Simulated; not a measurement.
# Trilayer T-CdI2: surface electronic structure

Wanted: the bands by layer, the work function or ionisation potential, and valence spectra of trilayer T-CdI2. Spin–orbit coupling is left out of the bands unless a step names it.

Main program and level: unnamed code; DFT, PBEsol, plane-wave PAW, default files, scalar-relativistic.

This is a report of a sequence of runs, with most program output left out.

### Step 1. Starting point

The cell holds 9 atoms: 6 I and 3 Cd. Its edges and angles: a = 4.244 Å, b = 4.244 Å, c = 32.137 Å, α = 90.0°, β = 90.0°, γ = 120.0°. It derives from CdI2. How the cell was made: sheets cut from a layered crystal; 3 sheets; fields of 0 to 0.4 V/Å follow. Regions: L1, 1 atom (1 I); L2, 1 atom (1 Cd); L3, 1 atom (1 I); mid, 1 atom (1 Cd); rest, 5 atoms (4 I and 1 Cd). Vacuum lies along c.

### Step 2. Relaxing the atoms

The cut or typed positions aren't at rest, and spectra shift with geometry, so the relaxation comes first. A dispersion term is on, which sets the spacing of the sheets.

File input.yaml:

```yaml
crystal:
  lattice:
    - [4.244, 0.0, 0.0]
    - [-2.122, 3.675411814, 0.0]
    - [0.0, 0.0, 32.1365256]
  atoms:
    - { symbol: I, position: [0.333333333, 0.666666667, 0.766620695] }
    - { symbol: Cd, position: [0.0, 0.0, 0.713433153] }
    - { symbol: I, position: [0.666666667, 0.333333333, 0.660245612] }
    - { symbol: I, position: [0.333333333, 0.666666667, 0.553187542] }
    - { symbol: Cd, position: [0.0, 0.0, 0.5] }
    - { symbol: I, position: [0.666666667, 0.333333333, 0.446812458] }
    - { symbol: I, position: [0.333333333, 0.666666667, 0.339754388] }
    - { symbol: Cd, position: [0.0, 0.0, 0.286566847] }
    - { symbol: I, position: [0.666666667, 0.333333333, 0.233379305] }
kpoints:
  mp_grid: { grid: [6, 6, 1] }
scf:
  occupations: { method: fermi_dirac, width: 0.02 }
  n_extra_bands: 9
hamiltonian:
  xc: pbesol
  pseudopotentials: { kind: paw }
  dispersion: d3bj
output:
  forces: true
  write_potential: true
  volumetric_format: []
relax:
  f_tol: 0.03
  max_steps: 45
```

Launch:

```console
> dft run input.yaml --threads 4 --pin off --max-ram 11264MiB --backend cpu --events-out ev --progress --plain --runs-dir out
```

Elapsed: 50 s, on 4 threads of Arm Neoverse N1, shared host; peak memory 1.3 GiB.

Step by step:

| step | energy less that of the first step (eV) | largest force component (eV/Å) |
| --- | --- | --- |
| 1 | 0.0000 | 0.1494 |
| 2 | -0.0388 | 0.0859 |
| 3 | -0.0632 | 0.0561 |
| 4 | -0.0665 | 0.0139 |
| 5 | -0.0665 | 0.0141 |
| 6 | -0.0669 | 0.0056 |

The run keeps the 12 symmetry operations that it works with, so distortions that break them were not tested.

The atoms that moved most (Å):

| atom | dx | dy | dz | length |
| --- | --- | --- | --- | --- |
| I9 | 0.000 | 0.000 | 0.449 | 0.449 |
| I1 | 0.000 | 0.000 | -0.449 | 0.449 |
| Cd2 | 0.000 | 0.000 | -0.420 | 0.420 |
| Cd8 | 0.000 | 0.000 | 0.420 | 0.420 |
| I7 | 0.000 | 0.000 | 0.382 | 0.382 |
| I3 | 0.000 | 0.000 | -0.382 | 0.382 |
| I6 | 0.000 | 0.000 | 0.041 | 0.041 |
| I4 | 0.000 | 0.000 | -0.041 | 0.041 |

Numbers from this step:

```yaml
free_energy: -69153.4565 eV
fermi_energy: 2.894 eV
symmetry_operations: 12
gap_on_the_k_mesh: 2.391 eV
ionisation_potential_upper_face: 6.269 eV
upper_vacuum_level_less_the_lowest_empty_level_kohn_sham_affinity: 3.877 eV
ionisation_potential_lower_face: 6.269 eV
```

The relaxation ends 7.4 meV an atom lower, with a largest force component of 0.0056 eV/Å.

### Step 3. Layer-resolved bands, DOS and potential

The main run: bands along the zone's path, each state's share in the top and middle regions, the DOS and the planar potential.

File input.yaml:

```yaml
crystal:
  lattice:
    - [4.2440000002, 0.0, 0.0]
    - [-2.1220000001, 3.6754118138, 0.0]
    - [0.0, 0.0, 32.1365256]
  atoms:
    - { symbol: I, position: [0.3333333333, 0.6666666667, 0.752655919] }
    - { symbol: Cd, position: [0.0, 0.0, 0.7003761503] }
    - { symbol: I, position: [0.6666666667, 0.3333333333, 0.6483611291] }
    - { symbol: I, position: [0.3333333333, 0.6666666667, 0.5519090857] }
    - { symbol: Cd, position: [0.0, 0.0, 0.5] }
    - { symbol: I, position: [0.6666666667, 0.3333333333, 0.4480909143] }
    - { symbol: I, position: [0.3333333333, 0.6666666667, 0.3516388709] }
    - { symbol: Cd, position: [0.0, 0.0, 0.2996238497] }
    - { symbol: I, position: [0.6666666667, 0.3333333333, 0.247344081] }
kpoints:
  mp_grid: { grid: [6, 6, 1] }
scf:
  occupations: { method: fermi_dirac, width: 0.02 }
  n_extra_bands: 17
hamiltonian:
  xc: pbesol
  pseudopotentials: { kind: paw }
output:
  forces: true
  write_potential: true
  volumetric_format: []
  dos:
    projected: true
    de: 0.05
    e_range: [-30, 12]
    method: { smearing: { sigma: 0.12, scheme: gaussian } }
  eigenstates:
    kpoints:
      - [0.33333333, 0.33333333, 0.0]
      - [0.31666667, 0.31666667, 0.0]
      - [0.3, 0.3, 0.0]
      - [0.28333333, 0.28333333, 0.0]
      - [0.26666667, 0.26666667, 0.0]
      - [0.25, 0.25, 0.0]
      # [... 40 more points ...]
      - [0.36666667, 0.26666667, 0.0]
      - [0.35, 0.3, 0.0]
    e_range: [-8.0, 6.0]
    unfold:
      supercell_matrix: [[1, 0, 0], [0, 1, 0], [0, 0, 1]]
      layers:
        axis: 3
        edges: [0.122875, 0.325632, 0.421712, 0.578288, 0.674368, 0.877125]
```

Run time: 79 s. Hardware: 4 threads; peak memory 1.9 GiB.

This step gave:

```
free energy                                                         : -69150.8835 eV
zero of energy                                                      : valence-band maximum
share of occupied states in no projected shell                      : 0.0098 of the occupied states in the window
ionisation potential, upper face                                    : 6.215 eV
upper vacuum level less the lowest empty level (Kohn–Sham affinity) : 3.887 eV
ionisation potential, lower face                                    : 6.215 eV
gap on the path                                                     : 2.328 eV
```

A(k,E), total over k along the path and E. Zero: valence-band maximum.

Values in eV⁻¹, 12 rows by 16 columns, each cell a mean:
```
 3.3  4.2  5.8  6.2  5.2  5.0  6.2  5.6  5.4  6.3  5.4  5.4  5.2  5.6  5.4  3.5
 1.6  1.6  1.9  3.0  4.3  3.2  1.2  2.0  3.8  2.7  2.6  2.6  2.8  2.8  1.8  1.6
 0.3  0.2  0.2  0.3  0.5  1.6  2.8  2.5  0.8  0.5  0.3  0.3  0.4  0.2  0.2  0.3
 2.3  2.4  2.4  2.3  2.3  2.3  2.2  2.2  2.2  2.3  2.4  1.9  1.5  2.2  2.4  2.3
 0.2  0.1  0.1  0.1  0.1  0.2  0.3  0.2  0.1  0.1  0.3  0.8  1.2  0.5  0.2  0.2
 0.2  0.2  0.2  0.3  0.3  0.4  0.5  0.5  0.4  0.3  0.3  0.2  0.2  0.2  0.2  0.2
 3.5  3.6  3.9  5.5  6.7  9.4 11.0 10.5  7.9  5.3  5.0  5.0  4.9  4.8  3.9  3.5
 2.9  3.9  4.9  4.9  5.6  3.1  1.5  2.0  4.6  5.8  4.9  4.5  4.6  4.3  3.8  2.9
 6.3  5.3  4.0  2.6  0.7  0.7  0.8  0.7  0.6  1.7  2.8  2.7  2.3  2.8  4.7  6.3
 2.7  2.6  2.6  2.5  2.3  2.0  1.8  1.9  2.2  2.4  2.6  3.1  3.4  3.3  2.9  2.7
 0.2  0.2  0.1  0.1  0.1  0.1  0.1  0.1  0.1  0.1  0.1  0.2  0.3  0.3  0.2  0.2
 0.0  0.0  0.0  0.0  0.0  0.0  0.0  0.0  0.0  0.0  0.0  0.0  0.0  0.0  0.0  0.0
```
Columns: k along the path (Å⁻¹) from 0 to 2.34; rows upwards: E (eV) from -6.49 to 6.91.

A(k,E), top over k along the path and E. Zero: valence-band maximum.

Ten even steps from '0' (0.01 eV⁻¹) to '9' (2.76 eV⁻¹), each cell a mean:
```
222345555421111466665555665422
344334432369997444333333324443
111222356421002321110000122111
000000000220002322122222200000
000000000002220000000000000000
111111233211111221100000000011
222222100122122111222100023222
000000000000100000001223210000
000000000000000000000000000000
000000000000000000000000000000
000000000000000000000000000000
111222223568986444433332221111
333334565575457764333333344433
212343345411111345544433322112
333334431000000012222222344433
654332100000000000122110112456
111000011211111211101222222111
333333221111111112233322222333
000000000000000000000001100000
000000000000000000000000000000
000000000000000000000000000000
000000000000000000000000000000
```
Columns: k along the path (Å⁻¹) from 0 to 2.34; rows upwards: E (eV) from -6.49 to 6.91.

A(k,E), middle over k along the path and E. Zero: valence-band maximum.

Values in eV⁻¹, 12 rows by 16 columns, each cell a mean:
```
0.76 1.10 1.59 1.80 1.38 1.24 1.39 1.35 1.37 1.53 1.26 1.26 1.21 1.29 1.29 0.82
0.50 0.48 0.52 0.76 1.09 0.74 0.28 0.41 0.92 0.78 0.73 0.74 0.77 0.81 0.53 0.51
0.12 0.07 0.06 0.09 0.15 0.56 0.89 0.81 0.27 0.16 0.08 0.10 0.12 0.06 0.05 0.12
0.62 0.69 0.72 0.70 0.69 0.64 0.60 0.61 0.64 0.66 0.70 0.56 0.48 0.67 0.70 0.63
0.05 0.04 0.03 0.03 0.04 0.05 0.10 0.06 0.04 0.04 0.10 0.25 0.33 0.13 0.05 0.05
0.05 0.05 0.06 0.08 0.11 0.13 0.16 0.14 0.13 0.11 0.08 0.07 0.07 0.06 0.05 0.05
0.86 0.94 1.07 1.53 1.97 2.76 3.29 3.08 2.26 1.54 1.42 1.41 1.38 1.33 1.00 0.85
0.90 1.11 1.46 1.37 1.59 0.95 0.41 0.61 1.40 1.67 1.39 1.23 1.27 1.12 1.07 0.91
1.87 1.60 1.15 0.86 0.24 0.21 0.25 0.23 0.19 0.54 0.85 0.77 0.65 0.86 1.43 1.85
0.85 0.84 0.80 0.74 0.65 0.52 0.44 0.47 0.58 0.70 0.79 1.03 1.11 1.08 0.97 0.86
0.07 0.06 0.04 0.03 0.03 0.02 0.03 0.03 0.02 0.03 0.04 0.08 0.12 0.10 0.08 0.07
0.01 0.01 0.01 0.01 0.01 0.01 0.01 0.01 0.01 0.01 0.01 0.01 0.02 0.01 0.01 0.01
```
Columns: k along the path (Å⁻¹) from 0 to 2.34; rows upwards: E (eV) from -6.49 to 6.91.

Peaks of A(k,E) at the labelled points: for each region the eleven nearest the zero at most, each over 6 % of that point's highest, and the highest may be left out; weight and spread sum the levels within three half widths or 0.3 eV, so near peaks share levels. Peaks of the spectral function, the first 40 of 99 rows:

| point | weight on | E (eV) | A (1/eV) | weight near the peak | rms spread of levels (eV) |
| --- | --- | --- | --- | --- | --- |
| K | total | -3.91 | 7.482 | 3 | 0.081 |
| K | total | -2.87 | 9.011 | 4 | 0.138 |
| K | total | -2.59 | 10.11 | 7 | 0.225 |
| K | total | -2.29 | 11.44 | 4 | 0.085 |
| K | total | -1.99 | 5.569 | 2 | 0.096 |
| K | total | -1.09 | 8.335 | 2 | 0 |
| K | total | -0.63 | 8.494 | 2 | 0 |
| K | total | -0.21 | 8.359 | 2 | 0 |
| K | total | 2.71 | 4.202 | 1 | 0 |
| K | total | 3.11 | 4.294 | 1 | 0 |
| K | total | 3.53 | 4.198 | 1 | 0 |
| K | top | -3.91 | 1.948 | 0.656 | 0.065 |
| K | top | -2.87 | 1.043 | 0.751 | 0.122 |
| K | top | -2.59 | 2.564 | 1.369 | 0.196 |
| K | top | -2.29 | 2.649 | 0.894 | 0.079 |
| K | top | -2.01 | 0.981 | 0.904 | 0.111 |
| K | top | -1.09 | 1.714 | 0.407 | 0 |
| K | top | -0.63 | 2.409 | 0.584 | 0 |
| K | top | -0.21 | 1.209 | 0.277 | 0 |
| K | top | 2.71 | 0.697 | 0.159 | 0 |
| K | top | 3.11 | 1.388 | 0.335 | 0 |
| K | top | 3.53 | 0.809 | 0.188 | 0 |
| K | middle | -4.05 | 2.682 | 0.965 | 0.094 |
| K | middle | -3.85 | 1.756 | 0.965 | 0.094 |
| K | middle | -2.87 | 4.094 | 1.06 | 0.071 |
| K | middle | -2.31 | 3.615 | 1.281 | 0.084 |
| K | middle | -1.99 | 2.009 | 0.433 | 0.028 |
| K | middle | -1.09 | 2.774 | 0.682 | 0 |
| K | middle | -0.63 | 0.583 | 0.092 | 0 |
| K | middle | -0.21 | 3.298 | 0.817 | 0 |
| K | middle | 2.71 | 1.683 | 0.416 | 0 |
| K | middle | 3.53 | 1.757 | 0.435 | 0 |
| K | middle | 5.71 | 2.677 | 0.673 | 0 |
| Γ | total | -3.85 | 4.254 | 1 | 0 |
| Γ | total | -3.49 | 4.32 | 1 | 0 |
| Γ | total | -3.09 | 4.206 | 1 | 0 |
| Γ | total | -1.49 | 4.309 | 1 | 0 |
| Γ | total | -0.81 | 5.769 | 3 | 0.123 |
| Γ | total | -0.47 | 16.47 | 8 | 0.132 |
| Γ | total | -0.11 | 20.04 | 9 | 0.12 |

The DOS has structure finer than the step of the table below, so its rows give means over 1 eV, whole bins alone (the curve runs from -14.1 to 6.98 eV). Peaks (eV: height): total -11.5: 30.3, -7.4: 88.2, -0.7: 15.5, 6.5: 14.5; I 5p -3.9: 6.90, -1.7: 11.2, -0.7: 14.7, -0.2: 14.9; Cd 4d -7.4: 86.1; I 5s -11.5: 28.9; Cd 5s -11.9: 0.588, -3.9: 4.05, 3.1: 3.51.

* holds the states left over by the projection beside any projected weight of its own. Table of DOS by E, zero at the valence-band maximum; means over each step; values in states/eV/cell:

| E (eV) | total | I 5p | Cd 4d | I 5s | Cd 5s | Cd 5p* |
| --- | --- | --- | --- | --- | --- | --- |
| -13 | 0.00288 | 0 | 0 | 0.00239 | 4.8e-4 | 0 |
| -12 | 8.30 | 0.0700 | 0.174 | 7.69 | 0.360 | 0.0126 |
| -11 | 3.69 | 0.0187 | 0.125 | 3.52 | 0.0213 | 0.00699 |
| -10 | 0 | 0 | 0 | 0 | 0 | 0 |
| -9 | 0 | 0 | 0 | 0 | 0 | 0 |
| -8 | 7.75 | 0.203 | 7.50 | 0.0326 | 0.00353 | 0.00765 |
| -7 | 22.3 | 0.353 | 21.6 | 0.248 | 0.0137 | 0.0153 |
| -6 | 0 | 0 | 0 | 0 | 0 | 0 |
| -5 | 0 | 3.9e-5 | 0 | 0 | 2.1e-5 | 0 |
| -4 | 5.20 | 3.17 | 0.0715 | 0.191 | 1.73 | 0.0320 |
| -3 | 4.45 | 3.96 | 0.0472 | 0.0893 | 0.244 | 0.118 |
| -2 | 8.46 | 7.98 | 0.0786 | 0.0385 | 0.0825 | 0.284 |
| -1 | 10.6 | 10.1 | 0.177 | 0.0259 | 0.0435 | 0.250 |
| 0 | 7.27 | 7.02 | 0.177 | 0.00503 | 0.0139 | 0.0576 |
| 1 | 0 | 0 | 0 | 0 | 0 | 0 |
| 2 | 0.379 | 0.129 | 6.1e-4 | 0.00684 | 0.205 | 0.0375 |
| 3 | 5.25 | 1.96 | 0.00523 | 0.102 | 2.62 | 0.563 |
| 4 | 0.535 | 0.143 | 3.3e-4 | 0.0139 | 0.188 | 0.190 |
| 5 | 3.13 | 0.0857 | 4.1e-4 | 0.00919 | 0.0799 | 2.95 |
| 6 | 10.4 | 0.258 | 0.00188 | 0.0101 | 0.0907 | 10.0 |

This run's widths, added to any smearing of the DOS itself: Gaussian 0.45 eV, Lorentzian 0.2 eV plus 0.05 an eV of depth. Table of intensity by binding energy, zero at the valence-band maximum; values in % of the maximum within 13 eV:

| binding energy (eV) | 21.2 eV | 40.8 eV | 1486.7 eV | 2150 eV | 8047.8 eV |
| --- | --- | --- | --- | --- | --- |
| -1.0 | 3.19 | 0.284 | 0.667 | 0.852 | 2.72 |
| -0.5 | 9.59 | 0.563 | 1.73 | 2.30 | 7.87 |
| 0.0 | 59.6 | 2.66 | 9.94 | 13.4 | 47.8 |
| 0.5 | 95.9 | 4.32 | 15.6 | 21.1 | 75.4 |
| 1.0 | 78.4 | 3.40 | 12.6 | 17.1 | 61.6 |
| 1.5 | 69.6 | 2.80 | 11.2 | 15.3 | 55.5 |
| 2.0 | 62.0 | 2.58 | 10.1 | 13.8 | 50.1 |
| 2.5 | 46.5 | 2.11 | 7.90 | 10.7 | 38.5 |
| 3.0 | 35.0 | 1.83 | 6.38 | 8.57 | 31.1 |
| 3.5 | 29.8 | 1.90 | 6.46 | 8.65 | 33.1 |
| 4.0 | 26.1 | 2.04 | 6.20 | 8.20 | 30.9 |
| 4.5 | 8.63 | 1.66 | 2.87 | 3.45 | 10.0 |
| 5.0 | 4.48 | 2.08 | 2.51 | 2.71 | 5.06 |
| 5.5 | 4.58 | 3.24 | 3.49 | 3.62 | 5.09 |
| 6.0 | 6.86 | 6.00 | 6.17 | 6.27 | 7.42 |
| 6.5 | 15.6 | 15.1 | 15.2 | 15.3 | 16.2 |
| 7.0 | 57.1 | 57.2 | 57.0 | 57.0 | 57.6 |
| 7.5 | 96.1 | 95.8 | 96.0 | 96.0 | 95.8 |
| 8.0 | 34.6 | 34.1 | 34.5 | 34.6 | 35.5 |
| 8.5 | 10.4 | 10.1 | 10.4 | 10.6 | 12.3 |
| 9.0 | 4.85 | 4.64 | 5.00 | 5.16 | 7.69 |
| 9.5 | 2.84 | 2.69 | 3.21 | 3.45 | 7.27 |
| 10.0 | 1.89 | 1.81 | 2.67 | 3.08 | 9.59 |
| 10.5 | - | 1.42 | 3.20 | 4.05 | 17.7 |
| 11.0 | - | 1.53 | 6.50 | 8.86 | 47.0 |
| 11.5 | - | 1.98 | 12.4 | 17.4 | 97.6 |
| 12.0 | - | 1.34 | 8.89 | 12.5 | 70.4 |
| 12.5 | - | 0.733 | 3.73 | 5.16 | 28.2 |
| 13.0 | - | 0.491 | 1.73 | 2.32 | 11.8 |
| 13.5 | - | 0.376 | 1.03 | 1.34 | 6.30 |
| 14.0 | - | 0.306 | 0.709 | 0.901 | 3.96 |

Maxima picked by a test of local sharpness, so broad peaks and shoulders can be missing; peaks within 0.45 eV of a curve's cut are left out. Valence peaks, by row:

| photon energy (eV) | binding energy (eV) | height (% of the maximum within 13 eV) | main shell | its share (%) |
| --- | --- | --- | --- | --- |
| 21.2 | 7.391 | 100 | Cd 4d | 95.94 |
| 21.2 | 3.741 | 31.03 | I 5p | 96.15 |
| 21.2 | 0.5411 | 96.15 | I 5p | 98.53 |
| 40.8 | 7.391 | 100 | Cd 4d | 99.86 |
| 40.8 | 0.5411 | 4.339 | I 5p | 67.9 |
| 1487 | 11.59 | 12.67 | I 5s | 86.78 |
| 1487 | 7.391 | 100 | Cd 4d | 98.89 |
| 1487 | 3.741 | 7.036 | I 5p | 64.36 |
| 1487 | 0.4911 | 15.61 | I 5p | 90.65 |
| 2150 | 11.59 | 17.76 | I 5s | 90.12 |
| 2150 | 7.391 | 100 | Cd 4d | 98.42 |
| 2150 | 3.741 | 9.416 | I 5p | 66.85 |
| 2150 | 0.4911 | 21.15 | I 5p | 92.9 |
| 8048 | 11.59 | 100 | I 5s | 97.18 |
| 8048 | 7.391 | 99.77 | Cd 4d | 92.42 |
| 8048 | 3.741 | 36.34 | I 5p | 64.86 |
| 8048 | 0.4911 | 75.48 | I 5p | 97.22 |

From the valence-band maximum. Table of planar mean, electrostatic potential by z:

| z (Å) | planar mean, electrostatic potential (eV) |
| --- | --- |
| 0 | 6.21 |
| 1 | 6.21 |
| 2 | 6.21 |
| 3 | 6.21 |
| 4 | 6.21 |
| 5 | 6.21 |
| 6 | 6.05 |
| 7 | 3.04 |
| 8 | -0.0609 |
| 9 | -1.48 |
| 10 | -2.03 |
| 11 | -0.841 |
| 12 | 0.909 |
| 13 | 5.06 |
| 14 | -0.180 |
| 15 | -1.55 |
| 16 | -2.63 |
| 17 | -1.62 |
| 18 | -0.134 |
| 19 | 4.75 |
| 20 | 1.97 |
| 21 | -0.383 |
| 22 | -1.70 |
| 23 | -1.69 |
| 24 | -0.405 |
| 25 | 1.82 |
| 26 | 5.97 |
| 27 | 6.20 |
| 28 | 6.21 |
| 29 | 6.21 |
| 30 | 6.21 |
| 31 | 6.21 |

Table of broadened DOS, unweighted empty DOS by E, zero at the valence-band maximum; read off at these points:

| E (eV) | broadened DOS, unweighted empty DOS (states/eV/cell) |
| --- | --- |
| -0.97 | 0 |
| -0.67 | 0 |
| -0.47 | 0 |
| -0.17 | 0 |
| 0.03 | 0 |
| 0.33 | 0 |
| 0.53 | 0 |
| 0.83 | 0 |
| 1.03 | 0 |
| 1.33 | 0 |
| 1.53 | 4.6e-4 |
| 1.83 | 0.0302 |
| 2.03 | 0.210 |
| 2.33 | 1.27 |
| 2.53 | 2.51 |
| 2.83 | 4.94 |
| 3.03 | 6.11 |
| 3.13 | 6.19 |
| 3.33 | 5.18 |
| 3.53 | 3.10 |
| 3.83 | 0.640 |
| 4.03 | 0.259 |
| 4.33 | 0.368 |
| 4.53 | 0.757 |
| 4.83 | 3.10 |
| 5.03 | 4.39 |
| 5.33 | 4.22 |
| 5.53 | 5.66 |
| 5.83 | 9.24 |
| 6.03 | 10.6 |
| 6.33 | 12.4 |

Recipe: projected DOS times atomic cross section and asymmetry factor (linear light, 54.7° from the polarisation), occupied states only, Fermi edge at 20 K, a Lorentzian width of 0.2 eV growing by 0.05 eV per eV of binding energy, and a resolution of 0.45 eV. Each atom is damped by exp[−depth/(λ cos θ)], θ = 30° from the normal, λ from the universal curve. Curves are cut 10 eV under the photon energy, above any shell that the free atom's threshold puts out of reach, or at the lower edge of the window: 10.5 eV at 21.2 eV, 14.1 eV at 40.8 eV, 14.1 eV at 1486.7 eV, 14.1 eV at 2150 eV and 14.1 eV at 8047.8 eV. A star in tables and legends marks shells that hold the states left over by the projection (1.0 % of the filled ones), a stand-in for orbitals that the files don't project on. Matrix elements of the solid and inelastic losses aren't modelled, nor non-dipole terms, which matter above 3 keV.

How the area divides among the shells (%):

| shell | 21.2 eV | 40.8 eV | 1486.7 eV | 2150 eV | 8047.8 eV |
| --- | --- | --- | --- | --- | --- |
| I 5s | 0.0 | 0.6 | 9.9 | 12.8 | 32.4 |
| I 5p | 69.0 | 6.0 | 21.9 | 26.8 | 41.8 |
| Cd 5s | 0.0 | 0.1 | 0.8 | 1.0 | 2.5 |
| Cd 4d | 30.8 | 93.3 | 67.3 | 59.2 | 23.1 |

Regions along c: top from 21.7 to 28.2 Å, middle from 13.6 to 18.6 Å.

States with weight above 0.08 nearest the zero at K of the zone, within the window kept, -4.1 to 7.0 eV (levels that the program groups as degenerate share a row):

| E (eV) | weight, total | weight, top | weight, middle |
| --- | --- | --- | --- |
| -2.87 | 2.00 | 0.20 | 0.98 |
| -2.59 | 2.00 | 0.56 | 0.07 |
| -2.42 | 1.00 | 0.14 | 0.49 |
| -2.29 | 2.00 | 0.48 | 0.70 |
| -2.18 | 1.00 | 0.28 | 0.01 |
| -1.99 | 1.00 | 0.15 | 0.42 |
| -1.10 | 2.00 | 0.41 | 0.68 |
| -0.62 | 2.00 | 0.58 | 0.09 |
| -0.21 | 2.00 | 0.28 | 0.82 |
| 2.71 | 1.00 | 0.16 | 0.42 |

States with weight above 0.08 nearest the zero at Γ of the zone, within the window kept, -4.1 to 7.0 eV (levels that the program groups as degenerate share a row):

| E (eV) | weight, total | weight, top | weight, middle |
| --- | --- | --- | --- |
| -1.49 | 1.00 | 0.20 | 0.29 |
| -0.82 | 1.00 | 0.29 | 0.06 |
| -0.56 | 2.00 | 0.10 | 1.18 |
| -0.47 | 2.00 | 0.34 | 0.19 |
| -0.38 | 2.00 | 0.43 | 0.60 |
| -0.21 | 2.00 | 0.49 | 0.88 |
| -0.16 | 1.00 | 0.16 | 0.36 |
| -0.10 | 2.00 | 0.59 | 0.09 |
| -0.04 | 2.00 | 0.29 | 0.79 |
| 2.55 | 1.00 | 0.20 | 0.35 |

States with weight above 0.08 nearest the zero at M of the zone, within the window kept, -4.1 to 7.0 eV (levels that the program groups as degenerate share a row):

| E (eV) | weight, total | weight, top | weight, middle |
| --- | --- | --- | --- |
| -1.69 | 1.00 | 0.30 | 0.05 |
| -1.56 | 1.00 | 0.27 | 0.02 |
| -1.44 | 1.00 | 0.21 | 0.35 |
| -1.28 | 1.00 | 0.21 | 0.33 |
| -0.71 | 1.00 | 0.17 | 0.32 |
| -0.50 | 1.00 | 0.17 | 0.47 |
| -0.47 | 1.00 | 0.29 | 0.06 |
| -0.43 | 1.00 | 0.17 | 0.37 |
| -0.28 | 1.00 | 0.28 | 0.02 |
| -0.11 | 1.00 | 0.13 | 0.44 |

The largest force component on a free atom is 0.072 eV/Å. The relaxation held a dispersion term that this run leaves out, so the two needn't agree; the term doesn't enter the levels.

(Continued in part 2 of 2.)

[Logs are printed without paths, hosts, clocks, repeated set-up lines and the standing remarks that a program may print on its own settings, such as how far it seeks lower states.]

[Hosts, paths, dates, database ids (printed as entryN), source tags and the programs' standing remarks are cut or masked in the printed files.]

[Maps of the electrostatic potential energy from the program leave out the sawtooth potential of an applied field or a dipole correction, so their vacuum need not be flat; work functions include it.]
